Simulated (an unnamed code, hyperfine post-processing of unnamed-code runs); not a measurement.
## Hyperfine shifts in LiMnO2 from spin-polarised DFT

Aim: the shifts that the unpaired electrons of Mn give to the NMR lines of 7Li and 17O in LiMnO2 at 330 K.

Program: the unnamed code. Level of theory: DFT, PBEsol+U, plane-wave PAW, default files (PAW set soft_2), collinear spin, scalar-relativistic. Results are calculated unless marked as measured.

**1. The starting structure**

It takes space group P2_12_12 (No. 18, orthorhombic). The conventional cell has a = 5.139 Å, b = 5.209 Å, c = 2.839 Å, α = 90.00°, β = 90.00°, γ = 90.00°. Mn has 6 O at 1.93 to 2.35 Å nearest. O has 3 Mn at 1.93 to 2.35 Å and 2 Li at 2.00 Å nearest. Nearest to Li lie 4 O at 2.00 Å. Farther neighbours and most contacts between anions are not listed.

The cell is a computed entry of the Materials Project; it need not be the form that is stable at ambient conditions. The atoms were relaxed beforehand at this level of theory at fixed cell, with all moments parallel.

**2. Saturated spin state**

With all Mn moments parallel, the spin density at each nucleus is that of the fully magnetised paramagnet. A Hubbard U holds the open shell closer to the ion than the plain functional does, which changes how much spin reaches the ligands.

input.yaml

```yaml
crystal:
  lattice:
    - [5.1393713086, 0.0, 0.0]
    - [0.0, 5.2086547201, 0.0]
    - [0.0, 0.0, 2.83909647]
  atoms:
    - { symbol: Mn, position: [0.5, 0.0, 0.2863327221], spin: 4.0 }
    - { symbol: Mn, position: [0.0, 0.5, 0.7136672779], spin: 4.0 }
    - { symbol: O, position: [0.3203881372, 0.1812597373, 0.7807928378] }
    - { symbol: O, position: [0.1796118628, 0.6812597373, 0.2192071622] }
    - { symbol: O, position: [0.6796118628, 0.8187402627, 0.7807928378] }
    - { symbol: O, position: [0.8203881372, 0.3187402627, 0.2192071622] }
    - { symbol: Li, position: [0.0, 0.0, -0.0012307267] }
    - { symbol: Li, position: [0.5, 0.5, 1.0012307267] }
magnetization:
  spin_polarized: true
kpoints:
  mp_grid: { grid: [4, 4, 7] }
scf:
  lower_state_search: "off"
  occupations: { method: fermi_dirac, width: 0.02 }
hamiltonian:
  xc: pbesol
  hubbard: [{ species: Mn, l: d, u_eff: 3.9 }]
output:
  efg:
    contact_densities: true
    quadrupole_moments_barn: { Mn: 0.33, O: -0.02558, Li: -0.0401 }
  forces: false
  write_density: true
  write_potential: true
  elf: true
  volumetric_format: npy
```

Started as:

```sh
> dft run input.yaml --threads 4 --pin off --max-ram 8192MiB --backend cpu --events-out ev --progress --plain --runs-dir out
```

Numbers of over 12 decimals in the logs are rounded to 6 here.

The program printed:

```text
[a pick of lines, long numbers rounded; other set-up, energy and force rows are left out]
Functional definition: PBEsol
Crystal: 8 atoms, lattice volume = 76.000 Å³
Basis set: ecut = 420 eV, 1489 PW (Γ)
Symmetry: 4 space group operations
Magnetic group: BNS 18.16 (UNI 114), of the structure as read, at distance tolerance 4.2e-5 Å
k-points: 36 of 112 (time reversal used)
Functional: x = pbesol(κ = 0.804, μ = 0.123457), c = pbesol(β = 0.046)
SCF iter   1: F=—  HF=-10391.618914 eV  |F-HF|=—  |Δ(HF+E_count)|=         —  Δρ=1.28e-1 (↑1.28e-1 ↓9.06e-2)  dr2=3.11e1  dr2_m=6.36e-1  M=7.982 μB ∫|m|=8.187 μB  β_m=0.30  ethr=3.10e-3  ⟨swp⟩=5.8  Hψ=10713  notcnv=0  defer=1
preconditioner: auto → Kerker (q_TF=auto, 2.623 Å⁻¹)  [metal: Δε(μ)=0.018 eV  Ē_g=12.059 eV  σ=0.020 eV  W_gap=0.21  n_scr=22 (ndim 8)  ℏωp=26.9 eV  f_vac=0.000  D(μ)=0.69/eV (n_scr^D=4)]
SCF iter   2: F=—  HF=-10387.135255 eV  |F-HF|=—  |Δ(HF+E_count)|=    4.48e0  Δρ=4.53e-2 (↑4.53e-2 ↓2.41e-2)  dr2=1.33e0  dr2_m=5.73e-1  M=8.000 μB ∫|m|=8.584 μB  β_m=0.30  ethr=3.10e-3  ⟨swp⟩=3.0  Hψ=6882  notcnv=0  defer=279
preconditioner: auto → Resta (q_TF=auto, 2.623 Å⁻¹)  ε∞=5.5  [insulator: Δε(μ)=0.150 eV  Ē_g=12.666 eV  σ=0.020 eV  W_gap=0.94  n_scr=22 (ndim 8)  ℏωp=26.9 eV  f_vac=0.000  D(μ)=0.04/eV (n_scr^D=0)  ε∞_Penn≈5.5]
SCF iter   3: F=—  HF=-10387.282152 eV  |F-HF|=—  |Δ(HF+E_count)|=   1.47e-1  Δρ=2.92e-2 (↑2.92e-2 ↓2.01e-2)  dr2=5.83e-1  dr2_m=2.65e-1  M=8.000 μB ∫|m|=8.571 μB  β_m=0.65  ethr=2.22e-3  ⟨swp⟩=2.1  Hψ=3625  notcnv=0  defer=274
SCF iter   4: F=—  HF=-10387.774008 eV  |F-HF|=—  |Δ(HF+E_count)|=   4.92e-1  Δρ=9.58e-3 (↑9.58e-3 ↓8.52e-3)  dr2=1.53e-1  dr2_m=6.77e-3  M=8.000 μB ∫|m|=8.505 μB  β_m=0.60  ethr=9.71e-4  ⟨swp⟩=3.0  Hψ=5805  notcnv=0  defer=274
SCF iter   5: F=—  HF=-10387.765945 eV  |F-HF|=—  |Δ(HF+E_count)|=   8.06e-3  Δρ=7.82e-3 (↑7.82e-3 ↓2.53e-3)  dr2=5.74e-2  dr2_m=7.56e-3  M=8.000 μB ∫|m|=8.464 μB  β_m=0.72  ethr=2.56e-4  ⟨swp⟩=3.0  Hψ=5759  notcnv=0  defer=285
SCF iter   6: F=—  HF=-10387.770802 eV  |F-HF|=—  |Δ(HF+E_count)|=   4.86e-3  Δρ=3.55e-3 (↑3.55e-3 ↓1.55e-3)  dr2=8.37e-3  dr2_m=2.05e-3  M=8.000 μB ∫|m|=8.423 μB  β_m=0.75  ethr=9.57e-5  ⟨swp⟩=2.0  Hψ=3762  notcnv=0  defer=285
SCF iter   7: F=—  HF=-10387.771859 eV  |F-HF|=—  |Δ(HF+E_count)|=   1.06e-3  Δρ=5.94e-4 (↑5.94e-4 ↓4.51e-4)  dr2=2.92e-4  dr2_m=1.36e-4  M=8.000 μB ∫|m|=8.404 μB  β_m=0.85  ethr=1.39e-5  ⟨swp⟩=2.1  Hψ=5150  notcnv=0  defer=285
SCF iter   8: F=—  HF=-10387.772201 eV  |F-HF|=—  |Δ(HF+E_count)|=   3.42e-4  Δρ=1.54e-4 (↑1.54e-4 ↓1.52e-4)  dr2=1.51e-5  dr2_m=1.30e-5  M=8.000 μB ∫|m|=8.394 μB  β_m=0.92  ethr=4.87e-7  ⟨swp⟩=2.2  Hψ=4264  notcnv=0  defer=285
SCF iter   9: F=—  HF=-10387.772231 eV  |F-HF|=—  |Δ(HF+E_count)|=   3.00e-5  Δρ=5.77e-5 (↑5.77e-5 ↓1.83e-5)  dr2=2.25e-6  dr2_m=5.20e-7  M=8.000 μB ∫|m|=8.391 μB  β_m=0.96  ethr=2.52e-8  ⟨swp⟩=2.0  Hψ=4202  notcnv=0  defer=285
iter 10 met the thresholds in force, and the SCF goes on: an eigenvalue changes by 0.56 meV, over its tolerance of 0.50 meV (output.eigenvalues, Limitations)
SCF iter  10: F=-10387.772231 eV  HF=-10387.772231 eV  |F-HF|=8.25e-9  |Δ(HF+E_count)|=   3.99e-7  Δρ=4.80e-6 (↑3.67e-6 ↓4.80e-6)  dr2=6.25e-8  dr2_m=3.38e-9  M=8.000 μB ∫|m|=8.390 μB  β_m=0.98  ethr=1.67e-10  ⟨swp⟩=7.8  Hψ=11710  notcnv=0
iter 11 met the thresholds in force, and the SCF goes on: an eigenvalue changes by 0.064 meV, over its tolerance of 0.056 meV (output.eigenvalues, Limitations)
SCF iter  11: F=-10387.772231 eV  HF=-10387.772231 eV  |F-HF|=1.82e-10  |Δ(HF+E_count)|=   1.59e-8  Δρ=1.36e-6 (↑1.36e-6 ↓8.33e-7)  dr2=3.12e-9  dr2_m=2.79e-10  M=8.000 μB ∫|m|=8.390 μB  β_m=1.00  ethr=1.04e-10  ⟨swp⟩=1.0  Hψ=7300  notcnv=0
SCF iter  12: F=-10387.772231 eV  HF=-10387.772231 eV  |F-HF|=5.45e-9  |Δ(HF+E_count)|=   1.94e-9  Δρ=1.77e-6 (↑1.77e-6 ↓1.10e-6)  dr2=5.45e-9  dr2_m=1.15e-10  M=8.000 μB ∫|m|=8.390 μB  ethr=5.20e-12  ⟨swp⟩=1.0  Hψ=8195  notcnv=0
SCF 1 converged in 12 iterations: F = -10387.772231 eV  dr2 = 5.45e-9
SCF converged after 12 iterations
an eigenvalue changed by more than its tolerance at an iteration that met the thresholds in force, so the SCF went on 2 times, its first undamped step at iteration 11: the last check found none over its tolerance
Magnetization: 8.0000 μB (34.0000 up, 26.0000 down)
Absolute magnetization: 8.4034 μB (∫|ρ↑−ρ↓|, with the PAW one-centre terms)
Per-site moments (μB) at R_I (Å): [(3.371512, 0.794978), (3.371512, 0.794978), (-0.00777393, 0.794978), (-0.00777393, 0.794978), (-0.00777393, 0.794978), (-0.00777393, 0.794978), (0.00403921, 0.823515), (0.00403921, 0.823515)]
Free energy (F): -10387.772231 eV
Fermi energy:    9.577911 eV
--- PAW observables at the nuclei: V_zz in 10²¹ V/m², potentials from the cell's mean, atoms counted from 1 ---
  atom   1  Mn V_zz =    +2.989462   η = 0.5367   by run symmetry: allowed   C_q = +23.8540 MHz
            electrostatic potential = -3026.982568 V   contact ρ = 87590.003346 e/Å³   contact ρ_s (e/Å³): all electrons -1.097117, valence +7.397745
  atom   2  Mn V_zz =    +2.989462   η = 0.5367   by run symmetry: allowed   C_q = +23.8540 MHz
            electrostatic potential = -3026.982568 V   contact ρ = 87590.003346 e/Å³   contact ρ_s (e/Å³): all electrons -1.097117, valence +7.397745
  atom   3  O  V_zz =    -5.301764   η = 0.2325   by run symmetry: allowed   C_q = +3.2793 MHz
            electrostatic potential = -622.984159 V   contact ρ = 2143.417196 e/Å³   contact ρ_s (e/Å³): all electrons +0.693021, valence +0.656797
  atom   4  O  V_zz =    -5.301764   η = 0.2325   by run symmetry: allowed   C_q = +3.2793 MHz
            electrostatic potential = -622.984159 V   contact ρ = 2143.417196 e/Å³   contact ρ_s (e/Å³): all electrons +0.693021, valence +0.656797
  atom   5  O  V_zz =    -5.301764   η = 0.2325   by run symmetry: allowed   C_q = +3.2793 MHz
            electrostatic potential = -622.984159 V   contact ρ = 2143.417196 e/Å³   contact ρ_s (e/Å³): all electrons +0.693021, valence +0.656797
  atom   6  O  V_zz =    -5.301764   η = 0.2325   by run symmetry: allowed   C_q = +3.2793 MHz
            electrostatic potential = -622.984159 V   contact ρ = 2143.417196 e/Å³   contact ρ_s (e/Å³): all electrons +0.693021, valence +0.656797
  atom   7  Li V_zz =    +0.243708   η = 0.1164   by run symmetry: allowed   C_q = -0.2363 MHz
            electrostatic potential = -171.278486 V   contact ρ = 93.081285 e/Å³   contact ρ_s (e/Å³): all electrons +0.019144, valence +0.019258
  atom   8  Li V_zz =    +0.243708   η = 0.1164   by run symmetry: allowed   C_q = -0.2363 MHz
            electrostatic potential = -171.278486 V   contact ρ = 93.081285 e/Å³   contact ρ_s (e/Å³): all electrons +0.019144, valence +0.019258
--- Band table (eV; the first three rows and the last of 72) ---
  k-point 0 ↑: bands = ["-72.6655", "-72.6654", "-41.5540", "-41.5540", "-41.5024", "-41.5016", "-41.3948", "-41.3947", "-34.7010", "-34.7001", "-9.9229", "-9.0950", "-8.6702", "-8.6275", "1.2423", "1.5381", "2.2428", "3.6022", "3.6124", "3.8374", "4.1165", "4.2378", "4.2676", "4.6783", "4.6805", "4.8835", "5.6398", "6.5097", "7.0928", "7.1726", "7.1961", "7.2372", "7.7584", "9.1109", "10.8916", "10.8984", "13.0768", "16.1500", "16.2860", "18.9388", "19.2890", "20.1480"]
  k-point 1 ↑: bands = ["-72.6633", "-72.6631", "-41.5507", "-41.5507", "-41.5245", "-41.5237", "-41.3931", "-41.3930", "-34.6980", "-34.6969", "-9.7429", "-8.9696", "-8.6730", "-8.6345", "1.5668", "1.8080", "2.4274", "3.1408", "3.1435", "3.9192", "3.9368", "4.1306", "4.1598", "4.6191", "4.9238", "5.2243", "5.2449", "6.6599", "7.0771", "7.1008", "7.1654", "7.2447", "7.5470", "8.8889", "10.3995", "10.4060", "13.8174", "16.8819", "17.0216", "18.3343", "19.2780", "20.0392"]
  k-point 2 ↑: bands = ["-72.6589", "-72.6587", "-41.5734", "-41.5727", "-41.5433", "-41.5433", "-41.3893", "-41.3892", "-34.6913", "-34.6895", "-9.2871", "-8.6983", "-8.6801", "-8.6525", "2.3056", "2.4632", "2.6848", "2.6911", "2.9421", "3.1720", "3.5622", "3.9680", "3.9824", "4.1513", "4.8326", "5.6904", "5.7172", "6.1900", "6.8402", "7.0051", "7.1049", "7.1717", "7.2992", "8.2306", "10.0735", "10.0775", "15.0412", "17.2422", "18.1723", "18.2828", "18.8253", "19.7700"]
  k-point 35 ↓: bands = ["-68.3853", "-68.3853", "-37.6297", "-37.6297", "-37.5359", "-37.5359", "-36.8269", "-36.8269", "-34.6773", "-34.6773", "-8.6177", "-8.6177", "-8.5108", "-8.5108", "3.2677", "3.2677", "3.8517", "3.8517", "5.2092", "5.2092", "5.4046", "5.4046", "6.3427", "6.3427", "6.4181", "6.4181", "11.8017", "11.8017", "12.2372", "12.2372", "12.4885", "12.4885", "13.1002", "13.1002", "13.2608", "13.2608", "15.6598", "15.6598", "18.4753", "18.4753", "21.2071", "21.2071"]
Occupation matrices written to <dir>
```

Elapsed: 14 s, on 4 threads of Arm Neoverse V1, shared host; peak memory 0.51 GiB; 52 s of CPU time.

The cell holds 8.00 μB on 2 Mn, so S = 2.00. The contact field is B = (2μ₀/3) μB ρ_s, 7.769 T for 1 e/Å³, and A_iso = γB/(2πS) sums over all ions. The valence part leaves out the polarisation of the shells that the files keep in the core (H has none; for Li and Na most or all inner electrons count as valence):

```csv
site,atom,atoms in cell,links to Mn,field (T),valence part (T),A_iso (MHz)
Li,7,2,"8 Mn through links of 76° (4), 86° (4) and 113 to 114° (4)",0.149,0.150,1.23
O,3,4,bonded to 3 Mn at 1.93 to 2.35 Å,5.38,5.10,-15.5
```

Spin density in the ab plane at fractional z = 0.219, with atoms of Mn and O within 0.2 Å of it.

Values in e/Å³, 14 rows by 14 columns, each cell a mean:
```
 0.0  0.0  0.0  0.0  0.1  0.7  2.7  3.3  1.2  0.3  0.1  0.0  0.0  0.0
 0.0  0.0  0.0  0.0  0.1  0.2  0.6  0.7  0.3  0.1  0.0  0.0  0.0  0.0
 0.0  0.0  0.0  0.0  0.0  0.0  0.1  0.1  0.1  0.0  0.0  0.0  0.0  0.0
 0.0  0.0  0.1  0.0  0.0  0.0  0.0  0.0  0.0  0.0  0.0  0.0  0.0  0.0
 0.0 -0.1 -0.1  0.1  0.0  0.0  0.0  0.0  0.0  0.0  0.0  0.0  0.0  0.0
 0.0  0.0 -0.1  0.0  0.0  0.0  0.0  0.0  0.0  0.0  0.0  0.0  0.0  0.0
 0.0  0.0  0.0  0.0  0.0  0.0  0.0  0.0  0.0  0.0  0.0  0.0  0.0  0.0
 0.0  0.0  0.0  0.0  0.0  0.0  0.0  0.0  0.0  0.0  0.0  0.0  0.0  0.0
 0.0  0.0  0.0  0.0  0.0  0.0  0.0  0.0  0.0  0.0  0.1  0.0 -0.1  0.0
 0.0  0.0  0.0  0.0  0.0  0.0  0.0  0.0  0.0  0.0  0.1  0.1  0.0  0.0
 0.0  0.0  0.0  0.0  0.0  0.0  0.0  0.1  0.0  0.0  0.0  0.1  0.1  0.0
 0.0  0.0  0.0  0.0  0.0  0.1  0.2  0.3  0.2  0.1  0.0  0.0  0.0  0.0
 0.0  0.0  0.0  0.0  0.1  0.3  1.2  1.9  0.9  0.2  0.0  0.0  0.0  0.0
 0.0  0.0  0.0  0.0  0.1  0.8  3.3  5.2  2.0  0.4  0.1  0.0  0.0  0.0
```
Columns run along a (5.1 Å), rows up along b (5.2 Å). Atoms in or near the plane, at fractional coordinates: Mn at (0.50, 0.00), O at (0.18, 0.68), O at (0.82, 0.32).

**3. Reversing single moments**

Above the ordering point the moments are not free: their couplings set the Weiss constant, which scales every shift. Reversing one ion measures these couplings, and shows at once how much of each shift that ion sends.

input.yaml: that of step 2 with these lines changed.

```diff
@@ -6,4 +6,4 @@
   atoms:
-    - { symbol: Mn, position: [0.5, 0.0, 0.2863327221], spin: 4.0 }
-    - { symbol: Mn, position: [0.0, 0.5, 0.7136672779], spin: 4.0 }
+    - { symbol: Mn, position: [0.5, 0.0, 0.2863327221], spin: -3.4 }
+    - { symbol: Mn, position: [0.0, 0.5, 0.7136672779], spin: 3.4 }
     - { symbol: O, position: [0.3203881372, 0.1812597373, 0.7807928378] }
@@ -29,5 +29 @@
   forces: false
-  write_density: true
-  write_potential: true
-  elf: true
-  volumetric_format: npy
```

The program printed:

```text
[a pick of lines, long numbers rounded; other set-up, energy and force rows are left out]
[...]
atom   1  Mn V_zz =    +1.758480   η = 0.9967   by run symmetry: allowed   C_q = +14.0316 MHz
[...]
atom   2  Mn V_zz =    +1.758558   η = 0.9967   by run symmetry: allowed   C_q = +14.0322 MHz
[...]
atom   3  O  V_zz =    -5.082389   η = 0.1031   by run symmetry: allowed   C_q = +3.1436 MHz
[...]
atom   4  O  V_zz =    -5.082433   η = 0.1031   by run symmetry: allowed   C_q = +3.1436 MHz
[...]
atom   5  O  V_zz =    -5.082389   η = 0.1031   by run symmetry: allowed   C_q = +3.1436 MHz
[...]
atom   6  O  V_zz =    -5.082433   η = 0.1031   by run symmetry: allowed   C_q = +3.1436 MHz
[...]
atom   7  Li V_zz =    +0.242937   η = 0.1166   by run symmetry: allowed   C_q = -0.2356 MHz
[...]
atom   8  Li V_zz =    +0.242937   η = 0.1165   by run symmetry: allowed   C_q = -0.2356 MHz
[...]
Occupation matrices written to <dir>
```

Elapsed: 14 s, on 4 threads; peak memory 0.53 GiB; 51 s of CPU time.

The parallel state has -10387.7722 eV at zero smearing. Each flip reverses one ion with all its periodic images. It gives an energy and, by half the change of the contact field, the share of that set of ions in each shift at 330 K (ppm; atoms of one site can get unlike shares):

```csv
atom reversed,energy (eV),change (meV),Li,O
Mn1,-10387.7149,57.3,272 / 334,986 / 20900
```

In mean-field theory Θ = ΔE (S + 1) / (6 S k_B): Θ = 166 K. Couplings between an ion and its own images are missing, and in this cell images lie no farther than 1.2 times the shortest distance between magnetic ions, so couplings that may matter are lost and this Θ is not relied on. Θ = 0 is used for the shifts.

**4. The ladder of functionals**

Spin transfer to the ligands hangs on how far the functional delocalises the open shell, so other levels show how much the fields depend on it.

Contact fields (T) with all moments parallel; times on 4 threads of Arm Neoverse V1, shared host.

```csv
level,moment (μB),time,Li,O
PBEsol +U Mn 3.9 eV,8.00,14 s,0.149,5.38
PBEsol +U Mn 3 eV,8.00,9.5 s,0.154,5.85
PBEsol +U Mn 1 eV,8.00,10 s,0.175,7.01
```

**5. Shifts at temperature**

The shift is δ = B · g μB (S + 1) / (3 k_B (T − Θ)) with g = 2; at 330 K and Θ = 0 K one tesla gives 4071 ppm. The anisotropy is a sum over point dipoles on the Mn ions, scaled alike; on atoms bound to Mn, spin in their own p shell adds an anisotropy that this leaves out.

```csv
site,nucleus,δ_iso (ppm),with the calculated Θ,reduced anisotropy (ppm),asymmetry
Li,7Li,605,1220,-1500,0.12
O,17O,21900,44200,-4890,0.41
```

The reduced anisotropy is δ_zz − δ_iso, with zz the principal value farthest from δ_iso. The Weiss constant adds its own doubt: exchange couplings from semilocal functionals with a U can miss even their sign, and a Θ lower by 100 K would lower every shift by 23 %.

7Li MAS at 7.05 T (116.7 MHz), 62.5 kHz, 330 K; contact and dipolar shift alone, no orbital or quadrupolar part; lines under 1.5 % of the strongest are left out. NMR lines, with heights relative to the strongest:

```csv
position (ppm),label,intensity
-1537.4,Li -4,1.9
-1001.7,Li -3,7.4
-465.9,Li -2,35
69.8,Li -1,39
605.5,Li centre,98
1141.2,Li +1,100
1676.9,Li +2,16
2212.7,Li +3,2.1
```

**6. Summary of results**

| Property | Result |
| --- | --- |
| spin of Mn | 2.00 |
| Weiss constant, mean field (rough, not used) | 166 K |
| 7Li contact shift at 330 K, Θ = 0 K | 605 ppm |
| 17O contact shift at 330 K, Θ = 0 K | 21900 ppm |

What this shows: At 330 K the Mn moments shift 7Li on Li by 605 ppm and 17O on O by 21900 ppm, scaled with a pure Curie law. No measured Weiss constant is at hand, and the one from single flips is too rough to scale with, so the shifts are given for a pure Curie law; the couplings found are strong, so their size is uncertain by a factor of two or more. The calculated Θ of 166 K would multiply them by 2.02. Over the levels shown that keep the moment, the field at Li runs from 0.149 T (PBEsol +U Mn 3.9 eV) to 0.175 T (PBEsol +U Mn 1 eV). 2 further runs of this session (trial settings, or flips that did not finish) are not shown. All this holds only well above the ordering temperature and the strongest exchange, neither of which is computed. The orbital (chemical) shift and the pseudocontact shift from g anisotropy are not included. For anions bound to the magnetic ion the point-dipole anisotropy lacks the spin in their own p orbitals, and their lines are broad and relax fast. The dipole sum is for a spherical crystallite; bulk susceptibility, which broadens real lines, and quadrupolar couplings are left out.

[Logs are printed without paths, hosts, clocks, repeated set-up lines and the standing remarks that a program may print on its own settings, such as how far it seeks lower states.]

[Hosts, paths, dates, database ids (printed as entryN), source tags and the programs' standing remarks are cut or masked in the printed files.]
